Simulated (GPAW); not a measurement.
# Magnetic state of GdP from several starts

Aim: find out whether GdP carries moments, and which collinear order costs least.

Main program and level: GPAW 26.7.0; PBE with U = 6 eV on Gd f; plane waves with GPAW's PAW setups, scalar-relativistic.

### 1. The structure

It takes space group Fm-3m (No. 225, cubic). The conventional cell has a = 5.740 Å, b = 5.740 Å, c = 5.740 Å, α = 90.00°, β = 90.00°, γ = 90.00°. Gd has 6 P at 2.87 Å nearest. Nearest to P lie 6 Gd at 2.87 Å. Farther neighbours are not listed.

Coordinates:

```
Gd P
1.0
     0.00000    2.86994    2.86994
     2.86994    0.00000    2.86994
     2.86994    2.86994    0.00000
Gd P
1 1
Direct
  0.00000 0.00000 0.00000
  0.50000 0.50000 0.50000
```

The cell comes from a database of computed structures and need not be the stable phase.

### 2. Order 1, typed as ferro +

Parallel moments need no larger cell; this start tests for a ferromagnetic state only. A Hubbard U of customary size acts on the open shell; it was not fitted to this crystal.

order1.py reads:

```python
import json
import numpy as np
from ase import Atoms
from ase.parallel import paropen, parprint
from gpaw import GPAW

atoms = Atoms(['Gd', 'P'],
    cell=[[0.0, 2.86993752, 2.86993752],
         [2.86993752, 0.0, 2.86993752],
         [2.86993752, 2.86993752, 0.0]],
    scaled_positions=[[0.0, 0.0, 0.0],
         [0.5, 0.5, 0.5]],
    pbc=True,
    magmoms=[7.0, 0.0])
atoms.calc = GPAW(mode={'name': 'pw', 'ecut': 700},
    xc='PBE',
    kpts={'size': (10, 10, 10), 'gamma': True},
    occupations={'name': 'fermi-dirac', 'width': 0.05},
    convergence={'density': 1e-05, 'energy': 1e-05},
    maxiter=200,
    setups={'Gd': ':f,6.0'},
    symmetry={'tolerance': 1e-4},
    txt='order1.txt')
e = atoms.get_potential_energy(force_consistent=True)
res = {'free_energy': e, 'energy_sigma0': atoms.get_potential_energy(), 'fermi_energy': atoms.calc.get_fermi_level()}
res['moments'] = atoms.get_magnetic_moments().tolist()
res['total'] = atoms.get_magnetic_moment()
parprint('site moments (muB):', np.round(res['moments'], 3))
parprint(f"total moment: {res['total']:.3f} muB")
parprint(f'free energy: {e:.6f} eV')
atoms.calc.write('order1.gpw')
with paropen('results.json', 'w') as f:
    json.dump(res, f)
```

Run with:

```console
OMP_NUM_THREADS=1 mpirun -n 4 gpaw python order1.py > order1.log
```

The log of the run:

```text
site moments (muB): [ 6.944 -0.062]
total moment: 6.994 muB
free energy: -22.218814 eV

--- order1.txt ---
Input parameters:
  mode=PW(ecut=700),
  convergence={'density': 1e-05, 'energy': 1e-05},
  kpts=MonkhorstPack(size=(10, 10, 10), gamma=True),
  maxiter=200,
  occupations=Occupations(name='fermi-dirac', width=0.05),
  setups={'Gd': ':f,6.0'},
  symmetry=Symmetry(tolerance=0.0001),
  xc=XC(name='PBE')

Diagonalizing LCAO Hamiltonian
Converting LCAO to pw mode

                P

       Gd

Atoms  # Å, Bohr magnetons
|   | symbol |        x |        y |        z |    initial magnetic moments |
|---|--------|----------|----------|----------|-----------------------------|
| 0 |     Gd | 0.000000 | 0.000000 | 0.000000 | ( 0.0000,  0.0000,  7.0000) |
| 1 |      P | 2.869938 | 2.869938 | 2.869938 | ( 0.0000,  0.0000,  0.0000) |

Unit cell  # Å
| periodic |        x |        y |        z |  lengths |    angles |
|----------|----------|----------|----------|----------|-----------|
|      yes | 0.000000 | 2.869938 | 2.869938 | 4.058705 | 60.000000 |
|      yes | 2.869938 | 0.000000 | 2.869938 | 4.058705 | 60.000000 |
|      yes | 2.869938 | 2.869938 | 0.000000 | 4.058705 | 60.000000 |

Number of symmetries: 48

BZ-sampling:
  Number of BZ points: 1000
  Number of IBZ points: 47

  Monkhorst-Pack size: [10, 10, 10]
  Monkhorst-Pack shift: [0.05, 0.05, 0.05]

K-points  # in reciprocal-cell coordinates
|     |                                coordinates |     weight |
|-----|--------------------------------------------|------------|
|   0 | (  0.00000000,   0.00000000,   0.00000000) | 0.00100000 |
|   1 | (  0.10000000,   0.10000000,   0.00000000) | 0.00600000 |
|   2 | (  0.10000000,   0.10000000,   0.10000000) | 0.00800000 |
|   3 | (  0.20000000,   0.10000000,   0.10000000) | 0.01200000 |
|   4 | (  0.20000000,   0.20000000,   0.00000000) | 0.00600000 |
|   5 | (  0.20000000,   0.20000000,   0.10000000) | 0.02400000 |
|   6 | (  0.20000000,   0.20000000,   0.20000000) | 0.00800000 |
|   7 | (  0.30000000,   0.20000000,   0.10000000) | 0.02400000 |
|   8 | (  0.30000000,   0.20000000,   0.20000000) | 0.02400000 |
|   9 | (  0.30000000,   0.30000000,   0.00000000) | 0.00600000 |
| ... |                                            |            |
|  46 | (  0.50000000,   0.50000000,   0.50000000) | 0.00400000 |

Plane wave coefficients: 2012
Cutoff: 700.0 eV

Spin-components: 2 (collinear spins)
Bands:           22
Projectors:      13
Spin-degeneracy: 1
Datatype:        complex128

Parallelization:
  kpt:    4
  domain: 1
  band:   1

Density:
  Valence electrons: 23.0
  Components: 2
  Grid points: [25 25 25]
  Charge: 0.0  # |e|

Potential:
  Grid points: [25 25 25]

species:
  Gd:
    name:    Gadolinium
    Z:       64.0
    valence: 18
    core:    46
    charge:  0.0  # [|e|]
    Hubbard: {U: 6.0,  # eV
              l: 3,
              scale: True}
    compensation charges:
      type: gauss
      rc: 0.35  # [Å]
      lmax: 2
    cutoffs:
      filter: 1.17  # [Å]
      core: 1.83  # [Å]
    projectors
    | kind |    occ | energy [eV] | rcut [Å] |
    |------|--------|-------------|----------|
    |   5s |  2.000 |     -49.740 |    1.164 |
    |   6s |  2.000 |      -4.126 |    1.164 |
    |   5p |  6.000 |     -27.264 |    1.164 |
    |   6p |  0.000 |      -1.333 |    1.164 |
    |   5d |  1.000 |      -2.532 |    1.164 |
    |   4f |  7.000 |      -8.689 |    1.164 |
    |    d |        |      24.679 |    1.164 |
    |    f |        |      18.522 |    1.164 |

    Using partial waves for Gd as LCAO basis

  P:
    name:    Phosphorus
    Z:       15.0
    valence: 5
    core:    10
    charge:  0.0  # [|e|]
    compensation charges:
      type: gauss
      rc: 0.30  # [Å]
      lmax: 2
    cutoffs:
      filter: 1.69  # [Å]
      core: 1.81  # [Å]
    projectors
    | kind |    occ | energy [eV] | rcut [Å] |
    |------|--------|-------------|----------|
    |   3s |  2.000 |     -13.968 |    0.953 |
    |   3p |  3.000 |      -5.506 |    0.953 |
    |    s |        |      13.244 |    0.953 |
    |    p |        |      21.705 |    0.953 |
    |    d |        |       0.000 |    0.953 |

    Using partial waves for P as LCAO basis

Reference energy: -316004.487584  # eV

eigensolver:
  PPCG
  Converge bands: occupied
  niter=2

density mixing:
  MSR1-Mixer
  Pratt-step length: 0.05
  Maximum mixing coefficient: 0.75
  Old densities: 10
  SVD Regularization: 0.005
  Good broyden scale: 1.0
  Trust region scale: 1.0
  Backstep threshold: 4.0
  History deletion threshold: 6.0
  Fourier metric: weight=20.0, sigma=0.015

occupation numbers:
  Fermi-Dirac:
    width: 0.0500  # eV

poisson solver:
  ecut: 5600.0  # eV

xc functional:
  name: PBE with 2 nearest neighbor stencil

convergence criteria:
- Maximum integral of absolute [dens]ity change: 1e-05 electrons / valence electron
- Maximum [total energy] change in last 3 cyles: 1e-05 eV / valence electron
- Maximum integral of absolute [eigenst]ate change: 4e-08 eV^2 / valence electron
maximum number of iterations: 200

SCF iterations
|iter     |      energy | eigst |  dens |  magmom |
|---------|-------------|-------|-------|---------|
|iter:   1|       0s |  -28.256091 | -0.03 |       |  +6.9986|
|iter:   2|       1s |  -25.672114 | -1.11 | -0.77 |  +6.9797|
|iter:   3|       3s |  -23.332929 | -0.84 | -0.93 |  +7.0118|
|iter:   4|       4s |  -22.219727 | -0.84 | -1.05 |  +7.0473|
|iter:   5|       6s |  -22.198017 | -1.61 | -1.26 |  +7.0505|
|iter:   6|       7s |  -22.241601 | -2.24 | -1.39 |  +7.0168|
|iter:   7|       9s |  -22.243513 | -3.90 | -1.71 |  +6.9932|
|iter:   8|      10s |  -22.221498 | -2.97 | -1.85 |  +6.9628|
|iter:   9|      11s |  -22.218780 | -3.76 | -2.25 |  +6.9695|
|iter:  10|      13s |  -22.218101 | -3.88 | -2.47 |  +6.9899|
|iter:  11|      14s |  -22.218072 | -4.92 | -3.19 |  +6.9934|
|iter:  12|      16s |  -22.218074c| -6.59 | -3.85 |  +6.9941|
|iter:  13|      17s |  -22.218074c| -7.70c| -4.32 |  +6.9944|
|iter:  14|      18s |  -22.218074c| -8.27c| -5.14c|  +6.9943|

Converged in 14 steps
Energy contributions relative to reference atoms: (reference = -316004.487584)

Energy contributions:
  Kinetic:          49.465851
  Coulomb:         -45.618377
  Zero:             -0.609401
  External:          0.000000
  Xc:              -25.455408
  Entropy:          -0.001479
  Spinorbit:         0.000000
  ----------------------------
  Free energy:     -22.218814
  Extrapolated:    -22.218074

dipole moment: (-32.059386, -32.059386, -32.059386)  # |e|*Ang

Total magnetic moment: (0.000000, 0.000000, 6.994323)

Local magnetic moments
|        x |        y |         z |
|----------|----------|-----------|
| 0.000000 | 0.000000 |  6.944196 |  # Gd   0
| 0.000000 | 0.000000 | -0.061700 |  # P    1

Fermi level: 8.094
Eigenvalues  # (at kpt = [0.000, 0.000, 0.000])
| band index |      eig [eV] | occ [0-1] |      eig [eV] | occ [0-1] |
|------------|---------------|-----------|---------------|-----------|
|          0 |       -36.616 |     1.000 |       -33.479 |     1.000 |
|          1 |       -13.883 |     1.000 |       -11.602 |     1.000 |
|          2 |       -13.883 |     1.000 |       -11.602 |     1.000 |
|          3 |       -13.883 |     1.000 |       -11.602 |     1.000 |
|          4 |        -2.118 |     1.000 |        -2.103 |     1.000 |
|          5 |         0.947 |     1.000 |         8.261 |     0.034 |
|          6 |         0.947 |     1.000 |         8.261 |     0.034 |
|          7 |         0.947 |     1.000 |         8.261 |     0.034 |
|          8 |         0.957 |     1.000 |         9.973 |     0.000 |
|          9 |         1.013 |     1.000 |         9.973 |     0.000 |
|         10 |         1.013 |     1.000 |         9.973 |     0.000 |
|         11 |         1.013 |     1.000 |        10.823 |     0.000 |
|         12 |         8.690 |     0.000 |        10.823 |     0.000 |
|         13 |         8.690 |     0.000 |        11.899 |     0.000 |
|         14 |         8.690 |     0.000 |        12.340 |     0.000 |
|         15 |         9.394 |     0.000 |        12.340 |     0.000 |
|        ... |               |           |               |           |
|         21 |        16.360 |     0.000 |        17.194 |     0.000 |

No gap
No difference between direct/indirect transitions
```

The job ended after 24 s (4 MPI ranks of Intel Xeon Platinum 8488C (Sapphire Rapids), shared host; peak memory 0.91 GiB).

This step gave:

| Item | Value |
| --- | --- |
| magnetization | 6.994 μB |
| final state | ferromagnetic |
| largest moment | 6.944 μB |

After 14 cycles the largest moment stands at 6.94 μB.

### 3. Run 2 (antiferro q=(0,0,1/2) +-)

Reversing part of the moments tests the sign of the couplings between them.

The cell is doubled to 4 atoms to hold this order. Its mesh is chosen so that both cells sample the same points.

order2.py is the script of step 2 with these lines changed:

```diff
@@ -6,13 +6,15 @@
 
-atoms = Atoms(['Gd', 'P'],
+atoms = Atoms(['Gd', 'Gd', 'P', 'P'],
     cell=[[0.0, 2.86993752, 2.86993752],
          [2.86993752, 0.0, 2.86993752],
-         [2.86993752, 2.86993752, 0.0]],
+         [5.73987504, 5.73987504, 0.0]],
     scaled_positions=[[0.0, 0.0, 0.0],
-         [0.5, 0.5, 0.5]],
+         [0.0, 0.0, 0.5],
+         [0.5, 0.5, 0.25],
+         [0.5, 0.5, 0.75]],
     pbc=True,
-    magmoms=[7.0, 0.0])
+    magmoms=[7.0, -7.0, 0.0, 0.0])
 atoms.calc = GPAW(mode={'name': 'pw', 'ecut': 700},
     xc='PBE',
-    kpts={'size': (10, 10, 10), 'gamma': True},
+    kpts={'size': (10, 10, 5), 'gamma': True},
     occupations={'name': 'fermi-dirac', 'width': 0.05},
@@ -22,3 +24,3 @@
     symmetry={'tolerance': 1e-4},
-    txt='order1.txt')
+    txt='order2.txt')
 e = atoms.get_potential_energy(force_consistent=True)
@@ -30,3 +32,3 @@
 parprint(f'free energy: {e:.6f} eV')
-atoms.calc.write('order1.gpw')
+atoms.calc.write('order2.gpw')
 with paropen('results.json', 'w') as f:
```

Run with:

```console
OMP_NUM_THREADS=1 mpirun -n 4 gpaw python order2.py > order2.log
```

The log of the run:

```text
site moments (muB): [ 6.956 -6.956 -0.    -0.   ]
total moment: -0.000 muB
free energy: -44.443968 eV

--- order2.txt ---
Input parameters:
  mode=PW(ecut=700),
  convergence={'density': 1e-05, 'energy': 1e-05},
  kpts=MonkhorstPack(size=(10, 10, 5), gamma=True),
  maxiter=200,
  occupations=Occupations(name='fermi-dirac', width=0.05),
  setups={'Gd': ':f,6.0'},
  symmetry=Symmetry(tolerance=0.0001),
  xc=XC(name='PBE')

Diagonalizing LCAO Hamiltonian
Converting LCAO to pw mode

                         P
                P

                Gd
       Gd

Atoms  # Å, Bohr magnetons
|   | symbol |        x |        y |        z |    initial magnetic moments |
|---|--------|----------|----------|----------|-----------------------------|
| 0 |     Gd | 0.000000 | 0.000000 | 0.000000 | ( 0.0000,  0.0000,  7.0000) |
| 1 |     Gd | 2.869938 | 2.869938 | 0.000000 | ( 0.0000,  0.0000, -7.0000) |
| 2 |      P | 2.869938 | 2.869938 | 2.869938 | ( 0.0000,  0.0000,  0.0000) |
| 3 |      P | 5.739875 | 5.739875 | 2.869938 | ( 0.0000,  0.0000,  0.0000) |

Unit cell  # Å
| periodic |        x |        y |        z |  lengths |    angles |
|----------|----------|----------|----------|----------|-----------|
|      yes | 0.000000 | 2.869938 | 2.869938 | 4.058705 | 60.000000 |
|      yes | 2.869938 | 0.000000 | 2.869938 | 4.058705 | 60.000000 |
|      yes | 5.739875 | 5.739875 | 0.000000 | 8.117409 | 60.000000 |

Number of symmetries: 4

BZ-sampling:
  Number of BZ points: 500
  Number of IBZ points: 141

  Monkhorst-Pack size: [10, 10, 5]
  Monkhorst-Pack shift: [0.05, 0.05, 0.0]

Plane wave coefficients: 4018
Cutoff: 700.0 eV

Spin-components: 2 (collinear spins)
Bands:           32
Projectors:      26
Spin-degeneracy: 1
Datatype:        complex128

Parallelization:
  kpt:    4
  domain: 1
  band:   1

Density:
  Valence electrons: 46.0
  Components: 2
  Grid points: [25 25 50]
  Charge: 0.0  # |e|

Potential:
  Grid points: [25 25 50]

[... setups left out ...]
Reference energy: -632008.975168  # eV

eigensolver:
  PPCG
  Converge bands: occupied
  niter=2

density mixing:
  MSR1-Mixer
  Pratt-step length: 0.05
  Maximum mixing coefficient: 0.75
  Old densities: 10
  SVD Regularization: 0.005
  Good broyden scale: 1.0
  Trust region scale: 1.0
  Backstep threshold: 4.0
  History deletion threshold: 6.0
  Fourier metric: weight=20.0, sigma=0.015

occupation numbers:
  Fermi-Dirac:
    width: 0.0500  # eV

poisson solver:
  ecut: 5600.0  # eV

xc functional:
  name: PBE with 2 nearest neighbor stencil

convergence criteria:
- Maximum integral of absolute [dens]ity change: 1e-05 electrons / valence electron
- Maximum [total energy] change in last 3 cyles: 1e-05 eV / valence electron
- Maximum integral of absolute [eigenst]ate change: 4e-08 eV^2 / valence electron
maximum number of iterations: 200

SCF iterations
|iter     |      energy | eigst |  dens |  magmom |
|---------|-------------|-------|-------|---------|
|iter:   1|       0s |  -56.421253 | +1.28 |       |  +0.0000|
|iter:   2|      11s |  -51.309866 | -0.50 | -0.77 |  -0.0000|
|iter:   3|      21s |  -46.767204 | -0.49 | -0.95 |  +0.0000|
|iter:   4|      32s |  -44.483184 | -0.50 | -1.09 |  +0.0000|
|iter:   5|      42s |  -44.407130 | -1.14 | -1.31 |  +0.0000|
|iter:   6|      53s |  -44.492462 | -1.46 | -1.45 |  +0.0000|
|iter:   7|      63s |  -44.495861 | -2.77 | -1.72 |  +0.0000|
|iter:   8|      73s |  -44.450213 | -2.74 | -1.86 |  -0.0000|
|iter:   9|      84s |  -44.444085 | -3.17 | -2.24 |  -0.0000|
|iter:  10|      95s |  -44.442332 | -3.28 | -2.44 |  +0.0000|
|iter:  11|     105s |  -44.442381 | -3.97 | -3.21 |  -0.0000|
|iter:  12|     116s |  -44.442380c| -5.06 | -3.57 |  +0.0000|
|iter:  13|     126s |  -44.442381c| -6.14 | -4.00 |  -0.0000|
|iter:  14|     136s |  -44.442381c| -7.01 | -4.69 |  +0.0000|
|iter:  15|     141s |  -44.442381c| -8.06c| -5.07c|  -0.0000|

Converged in 15 steps
Energy contributions relative to reference atoms: (reference = -632008.975168)

Energy contributions:
  Kinetic:          98.980626
  Coulomb:         -91.267471
  Zero:             -1.213807
  External:          0.000000
  Xc:              -50.940143
  Entropy:          -0.003174
  Spinorbit:         0.000000
  ----------------------------
  Free energy:     -44.443968
  Extrapolated:    -44.442381

dipole moment: (-64.120603, -64.120603, -64.120605)  # |e|*Ang

Total magnetic moment: (0.000000, 0.000000, -0.000000)

Local magnetic moments
|        x |        y |         z |
|----------|----------|-----------|
| 0.000000 | 0.000000 |  6.956488 |  # Gd   0
| 0.000000 | 0.000000 | -6.956488 |  # Gd   1
| 0.000000 | 0.000000 | -0.000000 |  # P    2
| 0.000000 | 0.000000 | -0.000000 |  # P    3

Fermi level: 8.106
Eigenvalues  # (at kpt = [0.000, 0.000, 0.000])
| band index |      eig [eV] | occ [0-1] |      eig [eV] | occ [0-1] |
|------------|---------------|-----------|---------------|-----------|
|          0 |       -36.616 |     1.000 |       -36.616 |     1.000 |
|        ... |               |           |               |           |
|         12 |         0.965 |     1.000 |         0.965 |     1.000 |
|         13 |         0.990 |     1.000 |         0.990 |     1.000 |
|         14 |         0.990 |     1.000 |         0.990 |     1.000 |
|         15 |         1.008 |     1.000 |         1.008 |     1.000 |
|         16 |         1.038 |     1.000 |         1.038 |     1.000 |
|         17 |         3.979 |     1.000 |         3.979 |     1.000 |
|         18 |         6.084 |     1.000 |         6.084 |     1.000 |
|         19 |         6.084 |     1.000 |         6.084 |     1.000 |
|         20 |         8.457 |     0.001 |         8.457 |     0.001 |
|         21 |         8.466 |     0.001 |         8.466 |     0.001 |
|         22 |         8.466 |     0.001 |         8.466 |     0.001 |
|         23 |         9.644 |     0.000 |         9.644 |     0.000 |
|         24 |         9.644 |     0.000 |         9.644 |     0.000 |
|         25 |         9.653 |     0.000 |         9.653 |     0.000 |
|         26 |        10.475 |     0.000 |        10.475 |     0.000 |
|         27 |        10.475 |     0.000 |        10.475 |     0.000 |
|        ... |               |           |               |           |
|         31 |        12.463 |     0.000 |        12.463 |     0.000 |

No gap
No difference between direct/indirect transitions
```

Run time: 2.8 min. Hardware: 4 MPI ranks; peak memory 1.7 GiB; 11 min of CPU time.

Spin moment in the augmentation sphere by atom:

```csv
atom,spin moment in the augmentation sphere (μB)
Gd1,6.96
Gd2,-6.96
P3,0.00
P4,0.00
```

This step gave:

| Quantity | Value |
| --- | --- |
| magnetization | 0 μB |
| final state | antiferromagnetic |

It lies 3.17 meV a seeded atom under the first start, and its largest moment is 6.96 μB against 6.94 μB.

(Part 1 of 2 ends here.)

[Logs and program files are shortened in this print: banners, set-up blocks, solver, clock and traceback lines can be left out without a mark of their own.]

[Logs are printed without paths, hosts, clocks, repeated set-up lines and the standing remarks that a program may print on its own settings, such as how far it seeks lower states.]

[Hosts, paths, dates, database ids (printed as entryN), source tags and the programs' standing remarks are cut or masked in the printed files.]

[Where a cell is said to come from a database of computed structures, the database is the Materials Project.]
